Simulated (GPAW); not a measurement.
## MgO (Periclase): convergence and level of theory in optics

How far do the settings move the optical read-outs of MgO (Periclase)? The cell comes from an older database entry, whose edges can differ from later determinations, mostly by under a per cent.

Program: GPAW 26.7.0. Level of theory: DFT, PBE, plane-wave PAW (GPAW data sets), scalar-relativistic, RPA, optical limit. Results are calculated unless marked as measured.

This is a report of a sequence of runs, with most program output left out.

The database entry behind the starting cell differs from later determinations by our own check (about 0.1 % long), so it need not match the best structure at ambient conditions.

## (1) Starting point

The structure is cubic, space group Fm-3m (No. 225). The conventional cell has a = 4.217 Å, b = 4.217 Å, c = 4.217 Å, α = 90.00°, β = 90.00°, γ = 90.00°. Nearest to Mg lie 6 O at 2.11 Å. Nearest to O lie 6 Mg at 2.11 Å. Farther neighbours and most contacts between anions are not listed.

Coordinates:

```cif
data_structure
_symmetry_space_group_name_H-M 'P 1'
_symmetry_Int_Tables_number 1
_cell_length_a 2.9819
_cell_length_b 2.9819
_cell_length_c 2.9819
_cell_angle_alpha 60.000
_cell_angle_beta 60.000
_cell_angle_gamma 60.000
_cell_volume 18.75
loop_
_atom_site_label
_atom_site_type_symbol
_atom_site_fract_x
_atom_site_fract_y
_atom_site_fract_z
_atom_site_occupancy
Mg1 Mg 0.00000 0.00000 0.00000 1
O2 O 0.50000 0.50000 0.50000 1
```

## (2) Ground state

The self-consistent density comes first; it also tells whether there is a gap, which decides the occupations and the need for a Drude term.

This step: DFT, PBE, plane-wave PAW (GPAW data sets), scalar-relativistic, ground state (GPAW 26.7.0).

Contents of gs.py:

```python
from ase import Atoms
from ase.dft.bandgap import bandgap
from gpaw import GPAW, PW, FermiDirac

atoms = Atoms(['Mg', 'O'],
              cell=[[0.000000000000, 2.108500000000, 2.108500000000],
                    [2.108500000000, 0.000000000000, 2.108500000000],
                    [2.108500000000, 2.108500000000, 0.000000000000]],
              scaled_positions=[[0.000000000000, 0.000000000000, 0.000000000000],
                                [0.500000000000, 0.500000000000, 0.500000000000]],
              pbc=[True, True, True])
atoms.calc = GPAW(mode=PW(550), xc='PBE', kpts={'size': (10, 10, 10), 'gamma': True},
                  occupations=FermiDirac(0.05), maxiter=150, txt='gs.txt')
print('energy (eV)', atoms.get_potential_energy())
print('Fermi level (eV)', atoms.calc.get_fermi_level())
print('valence electrons', atoms.calc.get_number_of_electrons())
print('gap (eV)', bandgap(atoms.calc, output=None)[0])
print('direct gap (eV)', bandgap(atoms.calc, direct=True, output=None)[0])
atoms.calc.write('gs.gpw')
```

Run with:

```console
> OMP_NUM_THREADS=1 python gs.py
```

Run time: 15 s. Hardware: 1 thread of Arm Neoverse N1, shared host; peak memory 0.13 GiB.

This step gave:

```
energy                 : -12.02 eV
Fermi energy           : 5.821 eV
gap on the k-mesh      : 4.715 eV
direct gap on the mesh : 4.715 eV
electrons              : 16
```

There is a gap, 4.72 eV on this mesh (points off the mesh can give less), so no carriers' term is needed.

## (3) Bands for the response

The response needs many more empty bands than the density does.

This step: DFT, PBE, plane-wave PAW (GPAW data sets), scalar-relativistic, bands at fixed density (GPAW 26.7.0).

Contents of nscf.py:

```python
from ase.dft.bandgap import bandgap
from gpaw import GPAW, FermiDirac

calc = GPAW('gs.gpw').fixed_density(kpts={'size': (17, 17, 17), 'gamma': True}, nbands=28, convergence={'bands': 22},
                                    occupations=FermiDirac(0.001), txt='nscf.txt')
print('gap (eV)', bandgap(calc, output=None)[0])
print('direct gap (eV)', bandgap(calc, direct=True, output=None)[0])
print('top band over the Fermi level (eV)', min(calc.get_eigenvalues(kpt=k)[21] for k in range(len(calc.get_ibz_k_points()))) - calc.get_fermi_level())
calc.write('full.gpw', mode='all')
```

Run with:

```console
> OMP_NUM_THREADS=1 python nscf.py
```

It took 83 s on 1 thread; peak memory 0.19 GiB.

## (4) Dielectric function, RPA

Transitions between filled and empty bands, summed over the zone, give the optical response, so mesh, band count and broadening shape it.

The induced potential is part of this response.

This step: DFT, PBE, plane-wave PAW (GPAW data sets), scalar-relativistic, RPA, optical limit (GPAW 26.7.0).

Contents of df.py:

```python
from gpaw.response.df import DielectricFunction

df = DielectricFunction('full.gpw', frequencies={'type': 'nonlinear', 'domega0': 0.03, 'omega2': 8},
                        ecut=70,
                        eta=0.12,
                        nbands=22,
                        txt='df.txt')
for direction in ['x']:
    df.get_dielectric_function(xc='RPA', direction=direction, filename=f'df_{direction}.csv')
```

Run with:

```console
> OMP_NUM_THREADS=1 python df.py
```

It took 18 s on 1 thread; peak memory 0.22 GiB.

Read-outs, printed or worked out from the files:

- electronic dielectric constant ε∞, mean over x, y and z (by symmetry where fewer were run): 3.025
- main peak of Im epsilon, first axis: 11.16 eV

The Im ε, E ∥ x has structure finer than the step of the table below, so its rows give means over 0.5 eV, whole bins alone (the curve runs from 0 to 14.0 eV). Peaks (eV: height): 8.77: 3.49, 11.18: 4.87.

Values under the direct gap are tails of Lorentzian lines. The Im ε, E ∥ x by photon energy; means over each step:

```csv
photon energy (eV),"Im ε, E ∥ x"
0.5,0.00239
1.0,0.00491
1.5,0.00769
2.0,0.0109
2.5,0.0150
3.0,0.0205
3.5,0.0288
4.0,0.0448
4.5,0.114
5.0,0.464
5.5,0.793
6.0,0.890
6.5,1.05
7.0,1.28
7.5,1.39
8.0,1.82
8.5,2.72
9.0,3.15
9.5,2.92
10.0,2.61
10.5,3.19
11.0,4.29
11.5,3.66
12.0,2.93
12.5,2.35
13.0,2.22
13.5,1.68
```

## (5) Scissors of 2 eV

The gap is opened by hand; the transitions move up and the static response falls.

Edit df.py of step 4 so:

```diff
@@ -6,2 +6,3 @@
                         nbands=22,
+                        eshift=2,
                         txt='df.txt')
```

Run with:

```console
> OMP_NUM_THREADS=1 python df.py
```

Run time: 18 s. Hardware: 1 thread; peak memory 0.22 GiB.

Numbers from this step:

```
electronic dielectric constant ε∞, mean over x, y and z (by symmetry where fewer were run) : 2.725
main peak of Im epsilon, first axis                                                        : 13.16 eV
```

The Im ε has structure finer than the step of the table below, so its rows give means over 0.5 eV, whole bins alone (the curve runs from 0 to 14.0 eV). Peaks (eV: height): base run 8.77: 3.49, 11.18: 4.87; scissors of 2 eV 10.74: 3.52, 13.17: 4.87.

The runs together. Im ε against photon energy; means over each step:

```csv
photon energy (eV),base run,scissors of 2 eV
0.5,0.00239,0.00128
1.0,0.00491,0.00259
1.5,0.00769,0.00397
2.0,0.0109,0.00547
2.5,0.0150,0.00715
3.0,0.0205,0.00908
3.5,0.0288,0.0114
4.0,0.0448,0.0142
4.5,0.114,0.0179
5.0,0.464,0.0231
5.5,0.793,0.0312
6.0,0.890,0.0471
6.5,1.05,0.116
7.0,1.28,0.466
7.5,1.39,0.792
8.0,1.82,0.893
8.5,2.72,1.05
9.0,3.15,1.28
9.5,2.92,1.39
10.0,2.61,1.83
10.5,3.19,2.73
11.0,4.29,3.16
11.5,3.66,2.93
12.0,2.93,2.62
12.5,2.35,3.20
13.0,2.22,4.29
13.5,1.68,3.68
```

ε∞ goes from 3.02 to 2.73, at about the same cost with the bands' step included (this step alone took 18 s, against 18 s).

## (6) Scissors of 3 eV

A scissors shift moves all empty bands up rigidly, as a cheap stand-in for the quasiparticle correction.

Edit df.py of step 5 so:

```diff
@@ -6,3 +6,3 @@
                         nbands=22,
-                        eshift=2,
+                        eshift=3,
                         txt='df.txt')
```

Run with:

```console
> OMP_NUM_THREADS=1 python df.py
```

Wall time 18 s (1 thread); peak memory 0.22 GiB.

Numbers from this step:

```
electronic dielectric constant ε∞, mean over x, y and z (by symmetry where fewer were run) : 2.610
```

The runs together. The Im ε by photon energy; read off at these points:

```csv
photon energy (eV),base run,scissors of 3 eV
0.000,0,0
0.250,0.00119,4.9e-4
0.500,0.00239,9.8e-4
0.750,0.00362,0.00148
1.000,0.00490,0.00199
1.250,0.00624,0.00251
1.500,0.00767,0.00304
1.750,0.00922,0.00359
2.000,0.0109,0.00416
2.250,0.0128,0.00475
2.500,0.0149,0.00538
2.750,0.0174,0.00604
3.000,0.0204,0.00674
3.250,0.0240,0.00749
3.500,0.0285,0.00829
3.750,0.0347,0.00916
4.000,0.0438,0.0101
4.250,0.0593,0.0112
4.500,0.0971,0.0123
4.750,0.220,0.0136
5.000,0.552,0.0151
5.250,0.583,0.0167
5.500,0.784,0.0187
5.615,1.04,0.0197
5.750,0.712,0.0210
6.000,0.882,0.0238
6.250,1.20,0.0272
6.500,0.938,0.0316
6.750,1.08,0.0377
7.000,1.25,0.0467
7.250,1.41,0.0621
7.500,1.40,0.0999
7.750,1.49,0.224
8.000,1.83,0.541
8.250,2.23,0.590
8.500,2.48,0.795
8.750,3.48,0.724
9.000,3.06,0.882
9.250,3.15,1.20
9.500,2.75,0.951
9.684,3.13,1.04
9.750,3.06,1.08
10.000,2.44,1.26
10.250,2.89,1.41
10.500,3.17,1.39
10.750,3.44,1.50
11.000,4.37,1.84
11.177,4.87,1.95
11.250,4.63,2.23
11.500,3.62,2.52
11.710,3.09,3.46
11.750,3.19,3.42
12.000,2.92,3.07
12.250,2.50,3.16
12.500,2.32,2.77
12.750,2.29,3.06
13.000,2.24,2.42
13.250,2.04,2.92
13.500,1.59,3.18
13.750,1.60,3.47
```

ε∞ goes from 3.02 to 2.61, at about the same cost with the bands' step included (this step alone took 18 s, against 18 s).

The most distinct maxima of the Im ε (base run) lie at 8.77 and 11.18 eV, the highest at 11.2 eV. 

## (7) ALDA kernel

ALDA on top of RPA lets exchange and correlation respond too.

This step: DFT, PBE, plane-wave PAW (GPAW data sets), scalar-relativistic, linear-response TDDFT with the ALDA kernel, optical limit (GPAW 26.7.0).

Contents of df.py:

```python
from gpaw.response.df import DielectricFunction

df = DielectricFunction('full.gpw', frequencies={'type': 'nonlinear', 'domega0': 0.03, 'omega2': 8},
                        ecut=70,
                        eta=0.12,
                        nbands=22,
                        txt='df.txt')
for direction in ['x']:
    df.get_dielectric_function(xc='ALDA', direction=direction, filename=f'df_{direction}.csv')
```

Run with:

```console
> OMP_NUM_THREADS=1 python df.py
```

It took 19 s on 1 thread; peak memory 0.31 GiB.

Read-outs, printed or worked out from the files:

| Quantity | Value |
| --- | --- |
| electronic dielectric constant ε∞, mean over x, y and z (by symmetry where fewer were run) | 3.107 |
| main peak of Im epsilon, first axis | 11.12 eV |

The Im ε has structure finer than the step of the table below, so its rows give means over 0.25 eV, whole bins alone (the curve runs from 0 to 14.0 eV). Peaks (eV: height): base run 8.767: 3.49, 11.177: 4.87; ALDA kernel 8.704: 3.84, 11.103: 4.97.

The runs together. The Im ε by photon energy; means over each step:

```csv
photon energy (eV),base run,ALDA kernel
0.25,0.00119,0.00126
0.50,0.00239,0.00254
0.75,0.00362,0.00385
1.00,0.00490,0.00522
1.25,0.00625,0.00665
1.50,0.00768,0.00817
1.75,0.00923,0.00982
2.00,0.0109,0.0116
2.25,0.0128,0.0137
2.50,0.0150,0.0159
2.75,0.0174,0.0186
3.00,0.0204,0.0217
3.25,0.0240,0.0256
3.50,0.0286,0.0305
3.75,0.0349,0.0372
4.00,0.0441,0.0471
4.25,0.0601,0.0641
4.50,0.102,0.109
4.75,0.228,0.242
5.00,0.511,0.544
5.25,0.601,0.641
5.50,0.824,0.881
5.75,0.765,0.815
6.00,0.873,0.946
6.25,1.18,1.27
6.50,0.990,1.06
6.75,1.08,1.18
7.00,1.28,1.40
7.25,1.38,1.50
7.50,1.38,1.52
7.75,1.55,1.73
8.00,1.82,2.03
8.25,2.20,2.48
8.50,2.60,2.92
8.75,3.29,3.59
9.00,3.07,3.31
9.25,3.09,3.26
9.50,2.81,2.96
9.75,2.99,3.10
10.00,2.48,2.57
10.25,2.85,3.04
10.50,3.19,3.36
10.75,3.46,3.71
11.00,4.37,4.61
11.25,4.55,4.50
11.50,3.61,3.49
11.75,3.20,3.16
12.00,2.94,2.85
12.25,2.50,2.45
12.50,2.33,2.32
12.75,2.28,2.27
13.00,2.23,2.23
13.25,2.04,2.00
13.50,1.62,1.64
13.75,1.61,1.68
```

ε∞ goes from 3.02 to 3.11 and the main peak goes from 11.2 to 11.1 eV, at about the same cost with the bands' step included (this step alone took 19 s, against 18 s).

## (8) ALDA kernel with scissors of 0.5 eV

The adiabatic LDA kernel adds short-range exchange and correlation to the response; in crystals it binds no excitons.

Edit df.py of step 7 so:

```diff
@@ -6,2 +6,3 @@
                         nbands=22,
+                        eshift=0.5,
                         txt='df.txt')
```

Run with:

```console
> OMP_NUM_THREADS=1 python df.py
```

Run time: 18 s. Hardware: 1 thread; peak memory 0.31 GiB.

Read-outs, printed or worked out from the files:

| Property | Result |
| --- | --- |
| electronic dielectric constant ε∞, mean over x, y and z (by symmetry where fewer were run) | 3.015 |
| main peak of Im epsilon, first axis | 11.62 eV |

The Im ε has structure finer than the step of the table below, so its rows give means over 0.25 eV, whole bins alone (the curve runs from 0 to 14.0 eV). Peaks (eV: height): base run 8.767: 3.49, 11.177: 4.87; ALDA kernel with scissors of 0.5 eV 9.218: 3.86, 11.633: 4.98.

The runs together. The Im ε by photon energy; means over each step:

```csv
photon energy (eV),base run,ALDA kernel with scissors of 0.5 eV
0.25,0.00119,0.00106
0.50,0.00239,0.00213
0.75,0.00362,0.00322
1.00,0.00490,0.00435
1.25,0.00625,0.00553
1.50,0.00768,0.00677
1.75,0.00923,0.00809
2.00,0.0109,0.00952
2.25,0.0128,0.0111
2.50,0.0150,0.0128
2.75,0.0174,0.0148
3.00,0.0204,0.0170
3.25,0.0240,0.0196
3.50,0.0286,0.0227
3.75,0.0349,0.0265
4.00,0.0441,0.0313
4.25,0.0601,0.0379
4.50,0.102,0.0478
4.75,0.228,0.0649
5.00,0.511,0.109
5.25,0.601,0.244
5.50,0.824,0.541
5.75,0.765,0.642
6.00,0.873,0.881
6.25,1.18,0.816
6.50,0.990,0.947
6.75,1.08,1.27
7.00,1.28,1.06
7.25,1.38,1.18
7.50,1.38,1.40
7.75,1.55,1.51
8.00,1.82,1.52
8.25,2.20,1.73
8.50,2.60,2.03
8.75,3.29,2.48
9.00,3.07,2.92
9.25,3.09,3.59
9.50,2.81,3.30
9.75,2.99,3.25
10.00,2.48,2.98
10.25,2.85,3.10
10.50,3.19,2.57
10.75,3.46,3.04
11.00,4.37,3.35
11.25,4.55,3.72
11.50,3.61,4.60
11.75,3.20,4.50
12.00,2.94,3.48
12.25,2.50,3.16
12.50,2.33,2.86
12.75,2.28,2.45
13.00,2.23,2.32
13.25,2.04,2.27
13.50,1.62,2.22
13.75,1.61,2.01
```

ε∞ stays at 3.02 and the main peak goes from 11.2 to 11.6 eV, at about the same cost with the bands' step included (this step alone took 18 s, against 18 s). Kernel and scissors change together here, so their effects are mixed.

## (9) ALDA kernel with scissors of 1 eV

Edit df.py of step 8 so:

```diff
@@ -6,3 +6,3 @@
                         nbands=22,
-                        eshift=0.5,
+                        eshift=1,
                         txt='df.txt')
```

Run with:

```console
> OMP_NUM_THREADS=1 python df.py
```

Wall time 18 s (1 thread); peak memory 0.31 GiB.

Read-outs, printed or worked out from the files:

- electronic dielectric constant ε∞, mean over x, y and z (by symmetry where fewer were run): 2.932
- main peak of Im epsilon, first axis: 12.12 eV

The runs together. The Im ε by photon energy; read off at these points:

```csv
photon energy (eV),base run,ALDA kernel with scissors of 1 eV
0.000,0,0
0.250,0.00119,9.0e-4
0.500,0.00239,0.00181
0.750,0.00362,0.00273
1.000,0.00490,0.00368
1.250,0.00624,0.00467
1.500,0.00767,0.00570
1.750,0.00922,0.00678
2.000,0.0109,0.00794
2.250,0.0128,0.00919
2.500,0.0149,0.0105
2.750,0.0174,0.0120
3.000,0.0204,0.0137
3.250,0.0240,0.0156
3.500,0.0285,0.0178
3.750,0.0347,0.0203
4.000,0.0438,0.0234
4.250,0.0593,0.0271
4.500,0.0971,0.0319
4.750,0.220,0.0384
5.000,0.552,0.0481
5.250,0.583,0.0646
5.500,0.784,0.104
5.615,1.04,0.153
5.750,0.712,0.236
6.000,0.882,0.580
6.250,1.20,0.624
6.500,0.938,0.839
6.750,1.08,0.760
7.000,1.25,0.950
7.250,1.41,1.28
7.500,1.40,1.01
7.750,1.49,1.17
8.000,1.83,1.37
8.250,2.23,1.52
8.500,2.48,1.54
8.750,3.48,1.67
9.000,3.06,2.03
9.250,3.15,2.52
9.500,2.75,2.81
9.684,3.13,3.76
9.750,3.06,3.83
10.000,2.44,3.31
10.250,2.89,3.30
10.500,3.17,2.92
10.750,3.44,3.15
11.000,4.37,2.52
11.177,4.87,2.69
11.250,4.63,3.13
11.500,3.62,3.32
11.750,3.19,3.70
12.000,2.92,4.65
12.102,2.67,4.96
12.250,2.50,4.53
12.500,2.32,3.46
12.750,2.29,3.18
13.000,2.24,2.81
13.250,2.04,2.46
13.500,1.59,2.32
13.750,1.60,2.28
```

ε∞ goes from 3.02 to 2.93 and the main peak goes from 11.2 to 12.1 eV, at about the same cost with the bands' step included (this step alone took 18 s, against 18 s). Kernel and scissors change together here, so their effects are mixed.

## (10) Runs side by side

Times include the step that made the bands; memory is that of the last step alone.

Times are for 1 thread of Arm Neoverse N1, shared host. The series side by side:

```csv
no.,run,"electronic dielectric constant ε∞, mean over x, y and z (by symmetry where fewer were run)",time,memory (GiB)
1,"dielectric function, RPA",3.025,1.7 min,0.22
2,scissors of 2 eV,2.725,1.7 min,0.22
3,scissors of 3 eV,2.610,1.7 min,0.22
4,ALDA kernel,3.107,1.7 min,0.31
5,ALDA kernel with scissors of 0.5 eV,3.015,1.7 min,0.31
6,ALDA kernel with scissors of 1 eV,2.932,1.7 min,0.31
```

## (11) Results

* electronic dielectric constant ε∞, mean over x, y and z (by symmetry where fewer were run) (RPA): 3.02
* main peak of Im epsilon, first axis: 11.2 eV

What this shows: ε∞ moves most in “scissors of 3 eV” (-14 %), “scissors of 2 eV” (-10 %) and “ALDA kernel with scissors of 1 eV” (-3 %). It changes by under 1 % in “ALDA kernel with scissors of 0.5 eV”. On the mesh the gap is 4.72 eV and the least direct gap 4.72 eV. Across the runs of step 10 the electronic dielectric constant ε∞, mean over x, y and z (by symmetry where fewer were run) runs from 2.61 (scissors of 3 eV) to 3.11 (ALDA kernel). In the base spectrum excitons and phonon-assisted transitions are missing; PBE gaps are as a rule too small, which pulls the onset down and ε∞ up. The sum runs over mesh points, so small or evenly spaced maxima can still be ripples of the mesh. In this version of GPAW the matrix elements of the optical limit are incomplete, which can lower ε − 1 by up to a tenth where first-row anions or d states rule, and shift it by more in d metals.

[Machine, clock and banner lines and Python warnings are left out of the logs.]

[Logs are printed without paths, hosts, clocks, repeated set-up lines and the standing remarks that a program may print on its own settings, such as how far it seeks lower states.]

[Hosts, paths, dates, database ids (printed as entryN), source tags and the programs' standing remarks are cut or masked in the printed files.]
